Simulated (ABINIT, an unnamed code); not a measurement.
**LiGeN (P6_3mc): bands and cutoff in G0W0 with ABINIT**

What does each rung of G0W0 on LiGeN (P6_3mc) cost, and what does it buy?

Calculated with ABINIT 10.8.3; PBE and many-body steps on it, plane waves.

**1. Set-up**

It takes space group P6_3mc (No. 186, hexagonal). The conventional cell has a = 3.012 Å, b = 3.012 Å, c = 9.419 Å, α = 90.00°, β = 90.00°, γ = 120.00°. Nearest to Li lie 3 N at 2.18 Å. Nearest to Ge lie 3 N at 2.00 Å. N has 3 Ge at 2.00 Å and 3 Li at 2.18 Å nearest. Farther neighbours and most contacts between anions are not listed.

The cell and positions are those that the Materials Project relaxed with its own functionals (PBE, PBE+U or r2SCAN), kept fixed.

**2. Empty states on the mesh, 3×3×1 mesh, 156 bands**

This step: ABINIT 10.8.3; DFT, PBE, plane waves, norm-conserving pseudopotentials.

The sums over transitions need many empty states on a uniform mesh; this step solves for them.

File run.abi:

```
acell 3*1.0 Angstrom
rprim 
  3.012408535488 -0.000000000022 0.000000000000
  -1.506204267725 2.608822318321 0.000000000000
  0.000000000000 0.000000000000 9.419459000000
ntypat 3
znucl 3 32 7
natom 6
typat 1 1 2 2 3 3
xred 
  0.666666666667 0.333333333333 0.743392000000
  0.333333333333 0.666666666667 0.243392000000
  -0.000000000000 -0.000000000000 0.498023000000
  -0.000000000000 -0.000000000000 0.998023000000
  0.333333333333 0.666666666667 0.603223000000
  0.666666666667 0.333333333333 0.103223000000
pp_dirpath "pseudos"
pseudos "Li.upf, Ge.upf, N.upf"
ecut 36
ngkpt 3 3 1
nshiftk 1
shiftk 0 0 0
kptopt 1
chksymbreak 0
iscf -2
irdden 1
istwfk *1
nband 156
nbdbuf 14
tolwfr 1e-09
nstep 60
prtvol 0
indata_prefix "in"
outdata_prefix "out"
tmpdata_prefix "tmp"
```

The run is started by

```sh
> OMP_NUM_THREADS=1 mpirun -n 4 abinit run.abi > log
```

Numbers of over 12 decimals in the logs are rounded to 6 here.

Output:

```text
.Version 10.8.3 of ABINIT. v10.8.2 released Aug 2026.

 Symmetries : space group P6_3 m c (#186); Bravais hP (primitive hexag.)
[... echo of the input left out ...]
== DATASET  1 ==================================================================
-   mpi_nproc: 4, omp_nthreads: 1 (-1 if OMP is not activated)
-    --> not optimal distribution: autoparal keyword recommended in input file <--

--- !DatasetInfo
iteration_state: {dtset: 1, }
dimensions: {natom: 6, nkpt: 3, mband: 156, nsppol: 1, nspinor: 1, nspden: 1, mpw: 5227, }
cutoff_energies: {ecut:  36.0, pawecutdg:  -1.0, }
[...]
2.75988    2.75988    2.75990    2.76613    2.80998    2.80998    2.81160    2.81160
   2.81637    2.83694    2.84511    2.84511    2.85062    2.85062    2.88519    2.89445
   2.89449    2.90300    2.92175    2.92243
 prteigrs : prtvol=0 or 1, do not print more k-points.

== END DATASET(S) ==============================================================
================================================================================

 -outvars: echo values of variables after computation  --------
            nband         156
             nkpt           3
          spgroup         186
 [... the other variables as echoed above ...]

 Calculation completed.
```

Run time: 27 s. Hardware: 4 MPI ranks of Arm Neoverse V2, shared host; peak memory 0.36 GiB; 1.8 min of CPU time.

Numbers from this step:

```yaml
gap: 2.611 eV
k_of_the_valence_top: 0.3333, 0.3333, 0
k_of_the_conduction_bottom: 0.3333, 0.3333, 0
least_direct_gap: 2.611 eV
k_points_computed: 3
lowest_point_of_the_top_converged_band_above_the_valence_top: 71.8925 eV
```

On this mesh the gap is 2.611 eV.

The density comes from a self-consistent run that is not shown.

**3. Screening, 3×3×1 mesh, 37 bands, screening to 62.6 eV**

The RPA dielectric matrix is built and inverted for each q.

This step: RPA screening on PBE, plane waves, norm-conserving pseudopotentials.

run.abi, as its differences from that of step 2:

```diff
@@ -24,10 +24,11 @@
 chksymbreak 0
-iscf -2
-irdden 1
 istwfk *1
-nband 156
-nbdbuf 14
-tolwfr 1e-09
-nstep 60
-prtvol 0
+occopt 1
+irdwfk 1
+optdriver 3
+nband 37
+ecuteps 2.3
+inclvkb 2
+awtr 1
+symchi 1
 indata_prefix "in"
```

Output:

```text
.Version 10.8.3 of ABINIT. v10.8.2 released Aug 2026.

 Symmetries : space group P6_3 m c (#186); Bravais hP (primitive hexag.)
[... echo of the input left out ...]
== DATASET  1 ==================================================================
-   mpi_nproc: 4, omp_nthreads: 1 (-1 if OMP is not activated)

--- !DatasetInfo
iteration_state: {dtset: 1, }
dimensions: {natom: 6, nkpt: 3, mband: 37, nsppol: 1, nspinor: 1, nspden: 1, mpw: 5227, }
cutoff_energies: {ecut:  36.0, pawecutdg:  -1.0, }
electrons: {nelect:   4.40000000E+01, charge:   0.00000000E+00, occopt:   1.00000000E+00, tsmear:   1.00000000E-02, }

 SCREENING: Calculation of the susceptibility and dielectric matrices

 Based on a program developped by R.W. Godby, V. Olevano, G. Onida, and L. Reining.
 Incorporated in ABINIT by V. Olevano, G.-M. Rignanese, and M. Torrent.
.Using double precision arithmetic ; gwpc =  8

[... cell and pseudopotentials left out ...]
--------------------------------------------------------------------------------

 ==== K-mesh for the wavefunctions ====
 Number of points in the irreducible wedge :     3
[... list of points left out ...]
 Together with 12 symmetry operations and time-reversal symmetry
 yields     9 points in the full Brillouin Zone.

 ==== Q-mesh for the screening function ====
 Number of points in the irreducible wedge :     3
[... list of points left out ...]
 Together with 12 symmetry operations and time-reversal symmetry
 yields     9 points in the full Brillouin Zone.

 setmesh: FFT mesh size selected  =    18x   18x   64
          total number of points  =        20736

 vcoul_init : cutoff-mode = AUXILIARY_FUNCTION
 q-points for optical limit:   1
     1)      0.000010    0.000020    0.000030

- screening: taking advantage of time-reversal symmetry
- Maximum band index for partially occupied states nbvw = 22
- Remaining bands to be divided among processors   nbcw = 15
- Number of bands treated by each node ~3

 Number of electrons calculated from density =   44.0000; Expected =   44.0000
 average of density, n =  0.088079
 r_s =    1.3943
 omega_plasma =   28.6280 [eV]

 calculating chi0 at frequencies [eV] :
  1    0.000000E+00    0.000000E+00
  2    0.000000E+00    2.862803E+01

--------------------------------------------------------------------------------
  q-point number  1        q = ( 0.000000, 0.000000, 0.000000) [r.l.u.]
--------------------------------------------------------------------------------
[... chi0 elements left out ...]
 For q-point:  0.000010 0.000020 0.000030
  dielectric constant =  12.2969
  dielectric constant without local fields =  13.3976

  Average fulfillment of the sum rule on Im[epsilon] for q-point    1 :     25.42  [%]
[... wings left out ...]
  q-point number  2        q = ( 0.333333, 0.000000, 0.000000) [r.l.u.]
--------------------------------------------------------------------------------
[... chi0 elements left out ...]
  Average fulfillment of the sum rule on Im[epsilon] for q-point    2 :     22.86  [%]

 [... 1 further q-points ...]
```

Wall time 4.2 s (4 MPI ranks); peak memory 0.42 GiB.

Numbers from this step:

```yaml
eps_infinity_with_local_fields_on_this_mesh_along_the_program_s_q_direction: 12.30
the_same_without_local_fields: 13.40
plasma_frequency: 28.63 eV
plane_waves_in_the_screening_matrix: 67
```

Local fields lower ε∞ by 8 %. On a Γ-centred mesh this coarse the value itself is usually too large, while a short band sum pulls it down.

**4. 37 bands, 62.6 eV**

The self-energy is evaluated for the states that the input lists, and the levels follow from it, in one-shot runs by the linearised quasiparticle equation.

This step: G0W0 on PBE, plane waves, norm-conserving pseudopotentials.

run.abi, as its differences from that of step 3:

```diff
@@ -27,8 +27,17 @@
 irdwfk 1
-optdriver 3
+optdriver 4
 nband 37
+gwcalctyp 0
+ecutsigx 36
+symsigma 1
+nkptgw 2
+kptgw 
+  0.3333333333 0.3333333333 0.0000000000
+  0.0000000000 0.0000000000 0.0000000000
+bdgw 
+  21 24
+  18 24
 ecuteps 2.3
-inclvkb 2
-awtr 1
-symchi 1
+irdscr 1
+ppmodel 1
 indata_prefix "in"
```

Output:

```text
.Version 10.8.3 of ABINIT. v10.8.2 released Aug 2026.

 Symmetries : space group P6_3 m c (#186); Bravais hP (primitive hexag.)
[... echo of the input left out ...]
== DATASET  1 ==================================================================
-   mpi_nproc: 4, omp_nthreads: 1 (-1 if OMP is not activated)

--- !DatasetInfo
iteration_state: {dtset: 1, }
dimensions: {natom: 6, nkpt: 3, mband: 37, nsppol: 1, nspinor: 1, nspden: 1, mpw: 5227, }
cutoff_energies: {ecut:  36.0, pawecutdg:  -1.0, }
electrons: {nelect:   4.40000000E+01, charge:   0.00000000E+00, occopt:   1.00000000E+00, tsmear:   1.00000000E-02, }

 SIGMA: Calculation of the GW corrections

 Based on a program developped by R.W. Godby, V. Olevano, G. Onida, and L. Reining.
 Incorporated in ABINIT by V. Olevano, G.-M. Rignanese, and M. Torrent.
.Using double precision arithmetic ; gwpc =  8

[... cell and pseudopotentials left out ...]
--------------------------------------------------------------------------------

 ==== K-mesh for the wavefunctions ====
 Number of points in the irreducible wedge :     3
[... list of points left out ...]
 Together with 12 symmetry operations and time-reversal symmetry
 yields     9 points in the full Brillouin Zone.

 ==== Q-mesh for screening function ====
 Number of points in the irreducible wedge :     3
[... list of points left out ...]
 Together with 12 symmetry operations and time-reversal symmetry
 yields     9 points in the full Brillouin Zone.

 vcoul_init : cutoff-mode = AUXILIARY_FUNCTION
 q-points for optical limit:   1
     1)      0.000010    0.000020    0.000030
 setmesh: FFT mesh size selected  =    27x   27x  100
          total number of points  =        72900

 Number of electrons calculated from density =   44.0000; Expected =   44.0000
 average of density, n =  0.088079
 r_s =    1.3943
 omega_plasma =   28.6280 [eV]

 === KS Band Gaps ===
  >>>> For spin  1
   Minimum direct gap =   2.6112 [eV], located at k-point      :   0.3333  0.3333  0.0000
   Fundamental gap    =   2.6112 [eV], Top of valence bands at :   0.3333  0.3333  0.0000
                                       Bottom of conduction at :   0.3333  0.3333  0.0000
 SIGMA fundamental parameters:
 PLASMON POLE MODEL  1
 number of plane-waves for SigmaX                 5227
 number of plane-waves for SigmaC and W             67
 number of plane-waves for wavefunctions          5227
 number of bands                                    37
 number of independent spin polarizations            1
 number of spinorial components                      1
 number of k-points in IBZ                           3
 number of q-points in IBZ                           3
 number of symmetry operations                      12
 number of k-points in BZ                            9
 number of q-points in BZ                            9
 number of frequencies for dSigma/dE                 9
 frequency step for dSigma/dE [eV]                0.25
 number of omega for Sigma on real axis              0
 max omega for Sigma on real axis  [eV]           0.00
 zcut for avoiding poles [eV]                     0.10

 EPSILON^-1 parameters (SCR file):
 dimension of the eps^-1 matrix on file             67
 dimension of the eps^-1 matrix used                67
 number of plane-waves for wavefunctions          5227
 number of bands                                    37
 number of q-points in IBZ                           3
 number of frequencies                               2
 number of real frequencies                          1
 number of imag frequencies                          1

 matrix elements of self-energy operator (all in [eV])

 Perturbative Calculation

--- !SelfEnergy_ee
iteration_state: {dtset: 1, }
kpoint     : [   0.333,    0.333,    0.000, ]
spin       : 1
KS_gap     :    2.611
QP_gap     :    3.782
Delta_QP_KS:    1.171
data: !SigmaeeData |
     Band     E0 <VxcDFT>   SigX SigC(E0)      Z dSigC/dE  Sig(E)    E-E0       E
       21   2.661 -12.067 -15.215   2.996   0.790  -0.265 -12.187  -0.120   2.540
       22   3.782 -13.602 -16.551   3.022   0.791  -0.264 -13.544   0.058   3.840
       23   6.394 -11.545  -7.315  -2.703   0.805  -0.242 -10.316   1.229   7.623
       24   6.394 -11.545  -7.315  -2.703   0.805  -0.242 -10.316   1.229   7.623

--- !SelfEnergy_ee
iteration_state: {dtset: 1, }
kpoint     : [   0.000,    0.000,    0.000, ]
spin       : 1
KS_gap     :    2.863
QP_gap     :    3.341
Delta_QP_KS:    0.478
data: !SigmaeeData |
     Band     E0 <VxcDFT>   SigX SigC(E0)      Z dSigC/dE  Sig(E)    E-E0       E
       18   2.830 -17.416 -21.052   4.561   0.759  -0.317 -16.714   0.702   3.532
       19   2.830 -17.416 -21.052   4.561   0.759  -0.317 -16.714   0.702   3.532
       20   2.831 -17.416 -21.052   4.561   0.759  -0.317 -16.714   0.702   3.533
       21   2.831 -17.416 -21.052   4.561   0.759  -0.317 -16.714   0.702   3.533
       22   3.645 -14.894 -17.982   3.749   0.775  -0.291 -14.382   0.512   4.157
       23   6.507 -12.738  -8.133  -3.375   0.805  -0.242 -11.748   0.990   7.498
       24   7.465 -13.785  -8.696  -3.405   0.801  -0.248 -12.436   1.349   8.814

== END DATASET(S) ==============================================================
================================================================================

 -outvars: echo values of variables after computation  --------
           etotal      0.0000000000E+00
            nband          37
             nkpt           3
          spgroup         186
 [... the other variables as echoed above ...]

 Calculation completed.
```

Elapsed: 3.7 s, on 4 MPI ranks; peak memory 0.42 GiB.

This step gave:

```
G0W0 gap on the points computed              : 3.341 eV
starting gap on the mesh                     : 2.611 eV
k of the valence top                         : 0, 0, 0
k of the conduction bottom                   : 0, 0, 0
Z at the valence top                         : 0.775
Z at the conduction bottom                   : 0.805
least direct G0W0 gap on the computed points : 3.341 eV
```

The gap on the mesh goes from 2.61 eV to 3.34 eV, a correction of +0.73 eV.

**5. Screening, 3×3×1 mesh, 71 bands, screening to 114.3 eV**

This step: RPA screening on PBE, plane waves, norm-conserving pseudopotentials.

run.abi, as its differences from that of step 4:

```diff
@@ -27,17 +27,8 @@
 irdwfk 1
-optdriver 4
-nband 37
-gwcalctyp 0
-ecutsigx 36
-symsigma 1
-nkptgw 2
-kptgw 
-  0.3333333333 0.3333333333 0.0000000000
-  0.0000000000 0.0000000000 0.0000000000
-bdgw 
-  21 24
-  18 24
-ecuteps 2.3
-irdscr 1
-ppmodel 1
+optdriver 3
+nband 71
+ecuteps 4.2
+inclvkb 2
+awtr 1
+symchi 1
 indata_prefix "in"
```

Output:

```text
.Version 10.8.3 of ABINIT. v10.8.2 released Aug 2026.

 Symmetries : space group P6_3 m c (#186); Bravais hP (primitive hexag.)
[... echo of the input left out ...]
== DATASET  1 ==================================================================
-   mpi_nproc: 4, omp_nthreads: 1 (-1 if OMP is not activated)

--- !DatasetInfo
iteration_state: {dtset: 1, }
dimensions: {natom: 6, nkpt: 3, mband: 71, nsppol: 1, nspinor: 1, nspden: 1, mpw: 5227, }
cutoff_energies: {ecut:  36.0, pawecutdg:  -1.0, }
electrons: {nelect:   4.40000000E+01, charge:   0.00000000E+00, occopt:   1.00000000E+00, tsmear:   1.00000000E-02, }

 SCREENING: Calculation of the susceptibility and dielectric matrices

 Based on a program developped by R.W. Godby, V. Olevano, G. Onida, and L. Reining.
 Incorporated in ABINIT by V. Olevano, G.-M. Rignanese, and M. Torrent.
.Using double precision arithmetic ; gwpc =  8

[... cell and pseudopotentials left out ...]
--------------------------------------------------------------------------------

 ==== K-mesh for the wavefunctions ====
 Number of points in the irreducible wedge :     3
[... list of points left out ...]
 Together with 12 symmetry operations and time-reversal symmetry
 yields     9 points in the full Brillouin Zone.

 ==== Q-mesh for the screening function ====
 Number of points in the irreducible wedge :     3
[... list of points left out ...]
 Together with 12 symmetry operations and time-reversal symmetry
 yields     9 points in the full Brillouin Zone.

 setmesh: FFT mesh size selected  =    18x   18x   72
          total number of points  =        23328

 vcoul_init : cutoff-mode = AUXILIARY_FUNCTION
 q-points for optical limit:   1
     1)      0.000010    0.000020    0.000030

- screening: taking advantage of time-reversal symmetry
- Maximum band index for partially occupied states nbvw = 22
- Remaining bands to be divided among processors   nbcw = 49
- Number of bands treated by each node ~12

 Number of electrons calculated from density =   44.0000; Expected =   44.0000
 average of density, n =  0.088079
 r_s =    1.3943
 omega_plasma =   28.6280 [eV]

 calculating chi0 at frequencies [eV] :
  1    0.000000E+00    0.000000E+00
  2    0.000000E+00    2.862803E+01

--------------------------------------------------------------------------------
  q-point number  1        q = ( 0.000000, 0.000000, 0.000000) [r.l.u.]
--------------------------------------------------------------------------------
[... chi0 elements left out ...]
 For q-point:  0.000010 0.000020 0.000030
  dielectric constant =  11.9728
  dielectric constant without local fields =  13.5160

  Average fulfillment of the sum rule on Im[epsilon] for q-point    1 :     43.45  [%]
[... wings left out ...]
  q-point number  2        q = ( 0.333333, 0.000000, 0.000000) [r.l.u.]
--------------------------------------------------------------------------------
[... chi0 elements left out ...]
  Average fulfillment of the sum rule on Im[epsilon] for q-point    2 :     41.83  [%]

 [... 1 further q-points ...]
```

Elapsed: 6.8 s, on 4 MPI ranks; peak memory 0.65 GiB; 27 s of CPU time.

This step gave:

| Item | Value |
| --- | --- |
| ε∞ with local fields, on this mesh, along the program's q direction | 11.97 |
| the same without local fields | 13.52 |
| plasma frequency | 28.63 eV |
| plane waves in the screening matrix | 215 |

(Part 1 of 2 ends here.)

[Paths, hosts, dates, memory and timing lines, banners, echoed tables and standing remarks are left out of the program output.]

[Logs are printed without paths, hosts, clocks, repeated set-up lines and the standing remarks that a program may print on its own settings, such as how far it seeks lower states.]

[Runs of the session that timed out or met a known fault of the program may be left out.]

[Hosts, paths, dates, database ids (printed as entryN), source tags and the programs' standing remarks are cut or masked in the printed files.]

[G0W0 gaps are taken among the corrected bands and points alone; a level outside them can change the order at an edge.]

[Where the unnamed code stands beside ABINIT at settings called matched, ABINIT's density can come from a denser mesh and the files from another edition; pairs whose starting gaps differed by over 0.03 eV were left out, so agreement reads better than it is.]
